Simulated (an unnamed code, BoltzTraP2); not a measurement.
# TlBr: band edges, effective masses and transport, part 2 of 4

Aim: where do the bands of TlBr have their extrema, how heavy are electrons and holes, and what Seebeck coefficient follows?

unnamed code; DFT LDA, scalar-relativistic, plane waves, PAW.

So far, gap on the ground-state mesh (eV): step 2 (a first look on a coarse mesh) 2.21; step 3 (relaxing cell and atoms, k-mesh 8×8×6, smearing width 0.02 eV) 1.77. The relaxed cell has a, b, c = 4.257, 11.875, 4.749 Å (conventional setting).

**5. Tighter thresholds**

The runs that follow take small differences, which need a base closer to rest than an ordinary relaxation gives.

input.yaml

```yaml
crystal:
  lattice:
    - [2.1282940929, -5.9374314774, 0.0]
    - [2.1282940929, 5.9374314774, 0.0]
    - [0.0, 0.0, 4.7490062169]
  atoms:
    - { symbol: Tl, position: [0.3941121067, 0.6058878933, 0.75] }
    - { symbol: Tl, position: [0.6058878933, 0.3941121067, 0.25] }
    - { symbol: Br, position: [0.8619143709, 0.1380856291, 0.25] }
    - { symbol: Br, position: [0.1380856291, 0.8619143709, 0.75] }
kpoints:
  mp_grid: { grid: [8, 8, 6] }
hamiltonian:
  xc: lda
scf:
  occupations: { method: fixed }
output:
  forces: true
  stress: true
  eigenvalues: true
  write_density: true
  write_potential: true
  elf: true
  volumetric_format: npy
relax:
  adjacent_minimum: "off"
  f_tol: 0.001
  max_steps: 60
  cell: { stress_tol: 0.01 }
```

On the command line:

```bash
dft run input.yaml --threads 2 --pin off --max-ram 5120MiB --backend cpu --events-out ev --progress --plain --runs-dir out
```

Numbers of over 12 decimals in the logs are rounded to 6 here.

What it wrote:

```text
[...]
Crystal: 4 atoms, lattice volume = 120.023 Å³
Basis set: ecut = 420 eV, 2331 PW (Γ)
Bands: 24, of which v1, the nominal top of the filled ones, is band 20 counted from 1 (19 counted from 0)
Symmetry: 8 space group operations
[...]
k-points: 84 of 384
[...]
SCF iter   1: F=—  HF=-27683.875835 eV  |F-HF|=—  |Δ(HF+E_count)|=         —  Δρ=4.66e-3  dr2=2.89e-2  ethr=1.77e-3  ⟨swp⟩=5.2  Hψ=7675  notcnv=0  defer=153
[...]
SCF iter   6: F=-27683.861575 eV  HF=-27683.861575 eV  |F-HF|=2.36e-9  |Δ(HF+E_count)|=   1.57e-7  Δρ=2.84e-6  dr2=1.32e-8  ethr=2.50e-10  ⟨swp⟩=12.0  Hψ=17815  notcnv=0
SCF 1 converged in 6 iterations: F = -27683.861575 eV  dr2 = 1.32e-8
[...]
relax step   1: F+E_penalty+E_count = -27683.86157466 eV  Δ(F+E_penalty+E_count) = +0.000e0 eV  max|allowed force component| = 3.884e-3 eV/Å  Δτ_max = 0.0000 Å  P = -0.002 GPa  Ω = 120.023 Å³  (6 SCF iters, dr2 threshold 1.00e-7 eV, accepted)
Crystal: 4 atoms, lattice volume = 120.024 Å³
[...]
SCF iter   5: F=-27683.861610 eV  HF=-27683.861610 eV  |F-HF|=2.62e-10  |Δ(HF+E_count)|=  1.86e-10  Δρ=4.26e-7  dr2=3.51e-10  ethr=7.13e-12  ⟨swp⟩=9.5  Hψ=14873  notcnv=0
SCF 2 converged in 5 iterations: F = -27683.861610 eV  dr2 = 3.51e-10
relax step   2: F+E_penalty+E_count = -27683.86160997 eV  Δ(F+E_penalty+E_count) = -3.530e-5 eV  max|allowed force component| = 2.173e-3 eV/Å  Δτ_max = 0.0012 Å  P = -0.002 GPa  Ω = 120.024 Å³  energy of the carried Pulay correction = -2.527e-7 eV  (5 SCF iters, dr2 threshold 2.85e-9 eV, accepted)
Crystal: 4 atoms, lattice volume = 120.007 Å³
Basis set: ecut = 420 eV, 2339 PW (Γ)
[...]
SCF iter   5: F=-27683.861683 eV  HF=-27683.861683 eV  |F-HF|=3.64e-11  |Δ(HF+E_count)|=   1.58e-9  Δρ=5.10e-7  dr2=3.79e-10  ethr=5.06e-12  ⟨swp⟩=9.7  Hψ=15305  notcnv=0
SCF 3 converged in 5 iterations: F = -27683.861683 eV  dr2 = 3.79e-10
relax step   3: F+E_penalty+E_count = -27683.86168289 eV  Δ(F+E_penalty+E_count) = -7.293e-5 eV  max|allowed force component| = 1.079e-3 eV/Å  Δτ_max = 0.0018 Å  P = +0.010 GPa  Ω = 120.007 Å³  energy of the carried Pulay correction = +2.998e-6 eV  (5 SCF iters, dr2 threshold 2.02e-9 eV, accepted)
[...]
relax step   4: F+E_penalty+E_count = -27683.86167500 eV  Δ(F+E_penalty+E_count) = +7.897e-6 eV  max|allowed force component| = 1.774e-3 eV/Å  Δτ_max = 0.0025 Å  P = -0.010 GPa  Ω = 120.070 Å³  energy of the carried Pulay correction = -9.125e-6 eV  (5 SCF iters, dr2 threshold 1.34e-9 eV, accepted)
[...]
relax step   5: F+E_penalty+E_count = -27683.86168439 eV  Δ(F+E_penalty+E_count) = -9.389e-6 eV  max|allowed force component| = 5.405e-4 eV/Å  Δτ_max = 0.0008 Å  P = +0.001 GPa  Ω = 120.038 Å³  energy of the carried Pulay correction = -3.060e-6 eV  (5 SCF iters, dr2 threshold 5.29e-10 eV, accepted)
[...]
SCF iter   5: F=-27683.861691 eV  HF=-27683.861691 eV  |F-HF|=7.28e-12  |Δ(HF+E_count)|=  3.64e-12  Δρ=8.93e-9  dr2=1.09e-13  ethr=1.00e-12  ⟨swp⟩=9.5  Hψ=12450  notcnv=0
SCF 6 converged in 5 iterations: F = -27683.861691 eV  dr2 = 1.09e-13
relax step   6: F+E_penalty+E_count = -27683.86169069 eV  Δ(F+E_penalty+E_count) = -6.306e-6 eV  max|allowed force component| = 5.378e-4 eV/Å  Δτ_max = 0.0000 Å  P = +0.001 GPa  Ω = 120.038 Å³  stress off target by 5.73e-3 GPa  SCF on the basis re-selected at this cell (its energy is not comparable with the rows above)  (5 SCF iters)
[...]
SCF converged after 5 iterations
Free energy (F): -27683.861691 eV
[...]
Internal energy: -27683.861691 eV  (E = F + TS)
E sigma→0 (E₀):  -27683.861691 eV
Fermi energy:    5.541395 eV
[...]
--- Forces (eV/Å), atoms counted from 1 ---
  atom   1  Tl     0.00000000    -0.00026236     0.00000000
  atom   2  Tl     0.00000000     0.00026236     0.00000000
  atom   3  Br     0.00000000    -0.00053782     0.00000000
  atom   4  Br     0.00000000     0.00053782     0.00000000
  max |Σ_I F_I| component: 0.00e0 eV/Å
--- Stress (GPa, compression-positive) ---
       -0.000299       0.000000       0.000000
        0.000000       0.005726       0.000000
        0.000000       0.000000      -0.002532
  P = ⅓ Tr σ = 0.0010 GPa (0.010 kbar)
--- Band table (eV; the first three rows and the last of 84) ---
  k-point 0: bands = [... 16 lower, 3.5779, 3.6856, 3.7405, 4.3559, 10.2367, 10.7365, 11.0572, 11.2173]
  k-point 1: bands = [... 16 lower, 3.6786, 3.7839, 4.1054, 4.4031, 9.6400, 10.3881, 10.6869, 11.3684]
  k-point 2: bands = [... 16 lower, 3.9071, 3.9849, 4.8124, 4.9976, 8.5867, 9.5978, 10.0990, 10.5788]
  k-point 83: bands = [... 16 lower, 4.1770, 4.1770, 5.2955, 5.2955, 7.7008, 7.7008, 10.5007, 10.5007]
--- Relaxed structure (5 steps of the walk, 5 accepted, 1 SCFs on fresh bases) ---
[...]
cell:  # Å, volume = 120.0384 Å³
    - [2.136728, -5.940174, 0.0]
    - [2.136728, 5.940174, 0.0]
    - [0.0, 0.0, 4.728703]
  atoms:
    - { symbol: Tl, position: [0.394123, 0.605877, 0.750000] }
    - { symbol: Tl, position: [0.605877, 0.394123, 0.25] }
    - { symbol: Br, position: [0.861486, 0.138514, 0.25] }
    - { symbol: Br, position: [0.138514, 0.861486, 0.750000] }
```

The job ended after 19 s (2 threads of Intel Xeon 6975P-C (Granite Rapids), shared host; peak memory 0.56 GiB).

Step by step:

| step | energy less that of the first step (eV) | largest force component (eV/Å) | pressure (GPa) | volume (Å³) |
| --- | --- | --- | --- | --- |
| 1 | 0.0000 | 0.0039 | 0.00 | 120.02 |
| 2 | 0.0000 | 0.0022 | 0.00 | 120.02 |
| 3 | -0.0001 | 0.0011 | 0.01 | 120.01 |
| 4 | -0.0001 | 0.0018 | -0.01 | 120.07 |
| 5 | -0.0001 | 0.0005 | 0.00 | 120.04 |
| 6* | -0.0001 | 0.0005 | 0.00 | 120.04 |

Relaxation steps marked * repeat the geometry before them on a plane-wave basis chosen anew for their cell, so energy and pressure can jump there.

The run keeps the 8 symmetry operations that it works with, so distortions that break them were not tested.

| conventional cell, symmetrised | before | after | change |
| --- | --- | --- | --- |
| a (Å) | 4.257 | 4.273 | +0.4 % |
| b (Å) | 11.875 | 11.880 | +0.0 % |
| c (Å) | 4.749 | 4.729 | -0.4 % |
| volume (Å³/atom) | 30.01 | 30.01 | +0.0 % |

Final coordinates:

```cif
data_structure
_symmetry_space_group_name_H-M 'P 1'
_symmetry_Int_Tables_number 1
_cell_length_a 6.3128
_cell_length_b 6.3128
_cell_length_c 4.7287
_cell_angle_alpha 90.000
_cell_angle_beta 90.000
_cell_angle_gamma 140.432
_cell_volume 120.04
loop_
_atom_site_label
_atom_site_type_symbol
_atom_site_fract_x
_atom_site_fract_y
_atom_site_fract_z
_atom_site_occupancy
Tl1 Tl 0.39412 0.60588 0.75000 1
Tl2 Tl 0.60588 0.39412 0.25000 1
Br3 Br 0.86149 0.13851 0.25000 1
Br4 Br 0.13851 0.86149 0.75000 1
```

This step gave:

```yaml
free_energy: -27683.8617 eV
pressure: 9.65e-4 GPa
gap_on_the_ground_state_mesh: 1.767 eV
direct_gap_on_the_ground_state_mesh: 1.767 eV
```

Electrostatic potential energy in the bc plane of the conventional cell at fractional x = 0.000, with atoms of Tl and Br within 0.2 Å of it. With pseudopotentials it is smooth inside the atoms' cores, unlike the true potential.

Ten even steps from '0' (-61 eV) to '9' (11 eV), each cell a mean:
```
999999999999999999866789999877999
999999999999999998533479997312699
999999999999999997333358995000389
999999999999999997333358995000389
999999999999999998533479997312699
999999999999999999866789999877999
999999999999888999999999999999999
999645799986445899999999999999999
997200389974333689999999999999999
996000289973333589999999999999999
997100389974333689999999999999999
998644799986445899999999999999999
999989999998888999999999999999999
```
Columns run along b (11.9 Å; values clipped at the 3rd and 97th percentile), rows up along c (4.7 Å), edges of the conventional cell, whose origin can differ from the input's. Atoms in or near the plane, at fractional coordinates: Tl at (0.61, 0.75), Tl at (0.39, 0.25), Br at (0.14, 0.25), Br at (0.86, 0.75).

Valence density in the bc plane of the conventional cell at fractional x = 0.000, with atoms of Tl and Br within 0.2 Å of it. It is the smooth field of the valence electrons, not physical close to the nuclei.

Ten steps, logarithmic in the rise over the least value, from '0' (0.0 e/Å³) to '9' (7.8 e/Å³), each cell a mean:
```
001121100001111112455431123454321
000000000000000124678752234555531
000000000000000125799863235535542
000000000000000125799863235535542
000000000000000124678752234555531
001121100001111112455431123454321
012343321112343211222210011232210
123555432135676421111100000111000
135555542247898531000000000000000
135534543257998631000000000000000
135555542247898531000000000000000
124555432135676421111100000111000
012343321113443211222210011222210
```
Columns run along b (11.9 Å), rows up along c (4.7 Å), edges of the conventional cell, whose origin can differ from the input's. Atoms in or near the plane, at fractional coordinates: Tl at (0.61, 0.75), Tl at (0.39, 0.25), Br at (0.14, 0.25), Br at (0.86, 0.75).

ELF in the bc plane of the conventional cell at fractional x = 0.000, with atoms of Tl and Br within 0.2 Å of it. It is the smooth field of the valence electrons, not physical close to the nuclei.

Values, 7 rows by 16 columns, each cell a mean:
```
0.06 0.21 0.33 0.18 0.03 0.09 0.14 0.13 0.33 0.35 0.36 0.20 0.59 0.78 0.79 0.51
0.10 0.02 0.03 0.01 0.01 0.02 0.03 0.14 0.39 0.08 0.20 0.27 0.70 0.27 0.43 0.72
0.07 0.11 0.19 0.10 0.02 0.05 0.08 0.12 0.36 0.28 0.33 0.23 0.64 0.67 0.73 0.60
0.19 0.65 0.77 0.55 0.12 0.27 0.36 0.27 0.18 0.29 0.24 0.09 0.32 0.64 0.57 0.19
0.51 0.73 0.42 0.76 0.26 0.33 0.16 0.38 0.19 0.05 0.04 0.02 0.03 0.09 0.07 0.04
0.55 0.66 0.24 0.75 0.28 0.30 0.09 0.36 0.21 0.04 0.03 0.02 0.02 0.04 0.04 0.05
0.27 0.75 0.81 0.64 0.16 0.32 0.38 0.32 0.15 0.21 0.17 0.06 0.22 0.49 0.41 0.12
```
Columns run along b (11.9 Å), rows up along c (4.7 Å), edges of the conventional cell, whose origin can differ from the input's. Atoms in or near the plane, at fractional coordinates: Tl at (0.61, 0.75), Tl at (0.39, 0.25), Br at (0.14, 0.25), Br at (0.86, 0.75).

**6. Bands over the whole zone**

A mesh of 14×14×12 points at fixed density shows where the extrema lie and feeds the interpolation.

input.yaml

```yaml
crystal:
  lattice:
    - [2.1367276906, -5.9401741779, 0.0]
    - [2.1367276906, 5.9401741779, 0.0]
    - [0.0, 0.0, 4.7287025426]
  atoms:
    - { symbol: Tl, position: [0.3941227123, 0.6058772877, 0.75] }
    - { symbol: Tl, position: [0.6058772877, 0.3941227123, 0.25] }
    - { symbol: Br, position: [0.8614859744, 0.1385140256, 0.25] }
    - { symbol: Br, position: [0.1385140256, 0.8614859744, 0.75] }
kpoints:
  mp_grid: { grid: [8, 8, 6] }
  band_path:
    path:
      - [[0.0, 0.0, 0.0], [-0.5, 0.5, 0.0], [-0.28234745, 0.71765255, 0.0]]
      - [[0.28234745, 0.28234745, 0.0], [0.0, 0.0, 0.0], [0.0, 0.0, 0.5], [0.28234745, 0.28234745, 0.5]]
      - [[-0.28234745, 0.71765255, 0.5], [-0.5, 0.5, 0.5], [-0.5, 0.5, 0.0]]
      - [[0.0, 0.0, 0.0], [0.0, 0.5, 0.0], [0.0, 0.5, 0.5], [0.0, 0.0, 0.5], [-0.5, 0.5, 0.5]]
    npoints: 8
hamiltonian:
  xc: lda
scf:
  occupations: { method: gaussian, width: 0.01 }
  n_extra_bands: 10
output:
  eigenvalues: true
  boltztrap: { nscf_kmesh: [14, 14, 12] }
checkpoint:
  read: start.run
  write: ck
  compress: false
  write_wavefunctions: false
  write_every: 100000
```

What it wrote:

```text
[...]
Crystal: 4 atoms, lattice volume = 120.038 Å³
Basis set: ecut = 420 eV, 2347 PW (Γ)
Bands: 30, of which v1, the nominal top of the filled ones, is band 20 counted from 1 (19 counted from 0)
Symmetry: 8 space group operations
[...]
k-points: 84 of 384
[...]
SCF iter   1: F=—  HF=-27683.861692 eV  |F-HF|=—  |Δ(HF+E_count)|=         —  Δρ=1.07e-6  dr2=6.57e-10  ethr=5.48e-7  ⟨swp⟩=3.8  Hψ=20471  notcnv=0
eigensolver tolerance schedule: the retry pair's looser diagonalisation over-reported the residual by 334020.52 of it (diagonalisation noise at an unbounded share of the residual, at the tolerance the schedule requests for it); recorded, not acted on — ethr = c·dr2/N_el stays at c = 1.0e-1
[...]
SCF iter   2: F=—  HF=-27683.861691 eV  |F-HF|=—  |Δ(HF+E_count)|=   1.76e-6  Δρ=5.52e-7  dr2=2.36e-10  ethr=1.64e-12  ⟨swp⟩=7.6  Hψ=11801  notcnv=0
SCF iter   3: F=-27683.861691 eV  HF=-27683.861691 eV  |F-HF|=3.64e-11  |Δ(HF+E_count)|=  4.73e-11  Δρ=3.59e-7  dr2=8.38e-11  ethr=1.00e-12  ⟨swp⟩=1.1  Hψ=5385  notcnv=0
SCF 1 converged in 3 iterations: F = -27683.861691 eV  dr2 = 8.38e-11
[...]
NSCF: frozen V_eff on 92 k-points
[...]
SCF converged after 3 iterations
Free energy (F): -27683.861691 eV
[...]
Internal energy: -27683.861691 eV  (E = F + TS)
E sigma→0 (E₀):  -27683.861691 eV
Fermi energy:    6.424860 eV
[...]
--- Band table (eV; the first three rows and the last of 84) ---
  k-point 0: bands = [... 16 lower, 3.5779, 3.6856, 3.7405, 4.3559, 10.2367, 10.7365, 11.0572, 11.2173, ... 6 higher]
  k-point 1: bands = [... 16 lower, 3.6786, 3.7839, 4.1054, 4.4031, 9.6400, 10.3881, 10.6869, 11.3684, ... 6 higher]
  k-point 2: bands = [... 16 lower, 3.9071, 3.9849, 4.8124, 4.9976, 8.5867, 9.5978, 10.0990, 10.5788, ... 6 higher]
  k-point 83: bands = [... 16 lower, 4.1770, 4.1770, 5.2955, 5.2955, 7.7008, 7.7008, 10.5007, 10.5007, ... 6 higher]
```

Elapsed: 17 s, on 2 threads; peak memory 0.88 GiB.

The electronic bands at the labelled points (eV, zero at the Fermi level of the run; v1 is the highest filled band, c1 the lowest empty one):

| point | v4 | v3 | v2 | v1 | c1 | c2 | c3 | c4 |
| --- | --- | --- | --- | --- | --- | --- | --- | --- |
| Γ | -2.85 | -2.74 | -2.68 | -2.07 | 3.81 | 4.31 | 4.63 | 4.79 |
| halfway | -3.08 | -2.86 | -2.49 | -1.85 | 3.15 | 3.94 | 4.30 | 4.93 |
| Y | -3.23 | -2.38 | -1.83 | -1.63 | 1.95 | 3.67 | 3.84 | 5.09 |
| halfway | -2.98 | -2.45 | -1.53 | -1.53 | 2.01 | 2.81 | 3.63 | 3.67 |
| C0 | -2.56 | -2.36 | -1.44 | -1.24 | 1.46 | 1.85 | 1.91 | 2.90 |
| jump to Σ0 | -2.56 | -2.36 | -1.44 | -1.24 | 1.46 | 1.85 | 1.91 | 2.90 |
| halfway | -2.46 | -2.42 | -1.94 | -1.71 | 1.50 | 3.00 | 3.10 | 4.55 |
| Γ | -2.85 | -2.74 | -2.68 | -2.07 | 3.81 | 4.31 | 4.63 | 4.79 |
| halfway | -2.64 | -2.54 | -1.98 | -1.79 | 2.62 | 3.85 | 3.94 | 4.39 |
| Z | -2.36 | -2.36 | -1.10 | -1.10 | 2.08 | 2.08 | 3.56 | 3.56 |
| halfway | -3.15 | -3.15 | -2.37 | -2.37 | 3.29 | 3.29 | 4.17 | 4.17 |
| A0 | -3.15 | -3.15 | -2.25 | -2.25 | 2.72 | 2.72 | 4.70 | 4.70 |
| jump to E0 | -3.15 | -3.15 | -2.25 | -2.25 | 2.72 | 2.72 | 4.70 | 4.70 |
| halfway | -2.32 | -2.32 | -1.47 | -1.47 | 1.68 | 1.68 | 4.44 | 4.44 |
| T | -2.25 | -2.25 | -1.13 | -1.13 | 1.28 | 1.28 | 4.08 | 4.08 |
| halfway | -2.46 | -2.31 | -1.56 | -1.23 | 1.36 | 2.06 | 4.77 | 4.79 |
| Y | -3.23 | -2.38 | -1.83 | -1.63 | 1.95 | 3.67 | 3.84 | 5.09 |
| jump to Γ | -2.85 | -2.74 | -2.68 | -2.07 | 3.81 | 4.31 | 4.63 | 4.79 |
| halfway | -2.54 | -2.53 | -2.10 | -1.70 | 1.91 | 3.11 | 3.42 | 4.37 |
| S | -2.72 | -2.46 | -1.40 | -1.35 | 1.54 | 1.85 | 1.95 | 2.75 |
| halfway | -2.92 | -2.92 | -2.39 | -1.83 | 2.48 | 2.74 | 3.10 | 3.53 |
| R | -3.83 | -3.83 | -2.20 | -2.20 | 3.07 | 3.07 | 4.31 | 4.31 |
| halfway | -3.04 | -3.04 | -2.12 | -2.12 | 3.11 | 3.11 | 3.99 | 3.99 |
| Z | -2.36 | -2.36 | -1.10 | -1.10 | 2.08 | 2.08 | 3.56 | 3.56 |
| halfway | -2.40 | -2.40 | -1.13 | -1.13 | 1.82 | 1.82 | 3.80 | 3.80 |
| T | -2.25 | -2.25 | -1.13 | -1.13 | 1.28 | 1.28 | 4.08 | 4.08 |

The path shows a direct gap of 1.63 eV (valence top between T and Y, conduction bottom between T and Y).

**7. Search between mesh points**

An extremum need not lie on a mesh point. Small steps around each candidate give slope and curvature, and a Newton step moves towards the true extremum.

input.yaml, the sections that differ from step 6:

```yaml
kpoints:
  mp_grid: { grid: [8, 8, 6] }
output:
  eigenvalues: true
  eigenstates:
    kpoints:
      - [-0.5, -0.5, 0.333333333]
      - [-0.481172358, -0.481172358, 0.333333333]
      - [-0.552341473, -0.447658527, 0.333333333]
      - [-0.5, -0.5, 0.375]
      - [-0.523697857, -0.449675836, 0.333333333]
      - [-0.449675836, -0.523697857, 0.333333333]
      - [-0.486686846, -0.486686846, 0.362796116]
      - [-0.486686846, -0.486686846, 0.303870551]
      [... 49 more points cut here ...]
# crystal, hamiltonian, scf, checkpoint: as in step 6
```

What it wrote:

```text
[...]
Crystal: 4 atoms, lattice volume = 120.038 Å³
Basis set: ecut = 420 eV, 2347 PW (Γ)
Bands: 30, of which v1, the nominal top of the filled ones, is band 20 counted from 1 (19 counted from 0)
Symmetry: 8 space group operations
[...]
k-points: 84 of 384
[...]
SCF iter   3: F=-27683.861691 eV  HF=-27683.861691 eV  |F-HF|=3.64e-11  |Δ(HF+E_count)|=  4.73e-11  Δρ=3.59e-7  dr2=8.38e-11  ethr=1.00e-12  ⟨swp⟩=1.1  Hψ=5385  notcnv=0
SCF 1 converged in 3 iterations: F = -27683.861691 eV  dr2 = 8.38e-11
[...]
SCF converged after 3 iterations
Free energy (F): -27683.861691 eV
[...]
Internal energy: -27683.861691 eV  (E = F + TS)
E sigma→0 (E₀):  -27683.861691 eV
Fermi energy:    6.424860 eV
[...]
--- Band table (eV; the first three rows and the last of 84) ---
  k-point 0: bands = [... 16 lower, 3.5779, 3.6856, 3.7405, 4.3559, 10.2367, 10.7365, 11.0572, 11.2173, ... 6 higher]
  k-point 1: bands = [... 16 lower, 3.6786, 3.7839, 4.1054, 4.4031, 9.6400, 10.3881, 10.6869, 11.3684, ... 6 higher]
  k-point 2: bands = [... 16 lower, 3.9071, 3.9849, 4.8124, 4.9976, 8.5867, 9.5978, 10.0990, 10.5788, ... 6 higher]
  k-point 83: bands = [... 16 lower, 4.1770, 4.1770, 5.2955, 5.2955, 7.7008, 7.7008, 10.5007, 10.5007, ... 6 higher]
```

Run time: 5.8 s. Hardware: 2 threads; peak memory 0.56 GiB.

**8. Locating the extrema**

input.yaml, the sections that differ from step 7:

```yaml
output:
  eigenvalues: true
  eigenstates:
    kpoints:
      - [-0.5, -0.5, 0.376875632]
      - [-0.493724119, -0.493724119, 0.376875632]
      - [-0.517447158, -0.482552842, 0.376875632]
      - [-0.5, -0.5, 0.390764521]
      - [-0.507899286, -0.483225279, 0.376875632]
      - [-0.483225279, -0.507899286, 0.376875632]
      - [-0.495562282, -0.495562282, 0.386696559]
      - [-0.495562282, -0.495562282, 0.367054704]
      [... 49 more points cut here ...]
# crystal, kpoints, hamiltonian, scf, checkpoint: as in step 7
```

What it wrote:

```text
[...]
Crystal: 4 atoms, lattice volume = 120.038 Å³
Basis set: ecut = 420 eV, 2347 PW (Γ)
Bands: 30, of which v1, the nominal top of the filled ones, is band 20 counted from 1 (19 counted from 0)
Symmetry: 8 space group operations
[...]
k-points: 84 of 384
[...]
--- Band table (eV; the first three rows and the last of 84) ---
  k-point 0: bands = [... 16 lower, 3.5779, 3.6856, 3.7405, 4.3559, 10.2367, 10.7365, 11.0572, 11.2173, ... 6 higher]
  k-point 1: bands = [... 16 lower, 3.6786, 3.7839, 4.1054, 4.4031, 9.6400, 10.3881, 10.6869, 11.3684, ... 6 higher]
  k-point 2: bands = [... 16 lower, 3.9071, 3.9849, 4.8124, 4.9976, 8.5867, 9.5978, 10.0990, 10.5788, ... 6 higher]
  k-point 83: bands = [... 16 lower, 4.1770, 4.1770, 5.2955, 5.2955, 7.7008, 7.7008, 10.5007, 10.5007, ... 6 higher]
[key lines of the parts left out:]
SCF converged after 3 iterations
Free energy (F): -27683.861691 eV
Fermi energy:    6.424860 eV
```

Wall time 6.6 s (2 threads); peak memory 0.55 GiB.

(Continued in part 3 of 4.)

[Launcher and loader lines and one remark on files are left out of these logs.]

[Logs are printed without paths, hosts, clocks, repeated set-up lines and the standing remarks that a program may print on its own settings, such as how far it seeks lower states.]

[Hosts, paths, dates, database ids (printed as entryN), source tags and the programs' standing remarks are cut or masked in the printed files.]
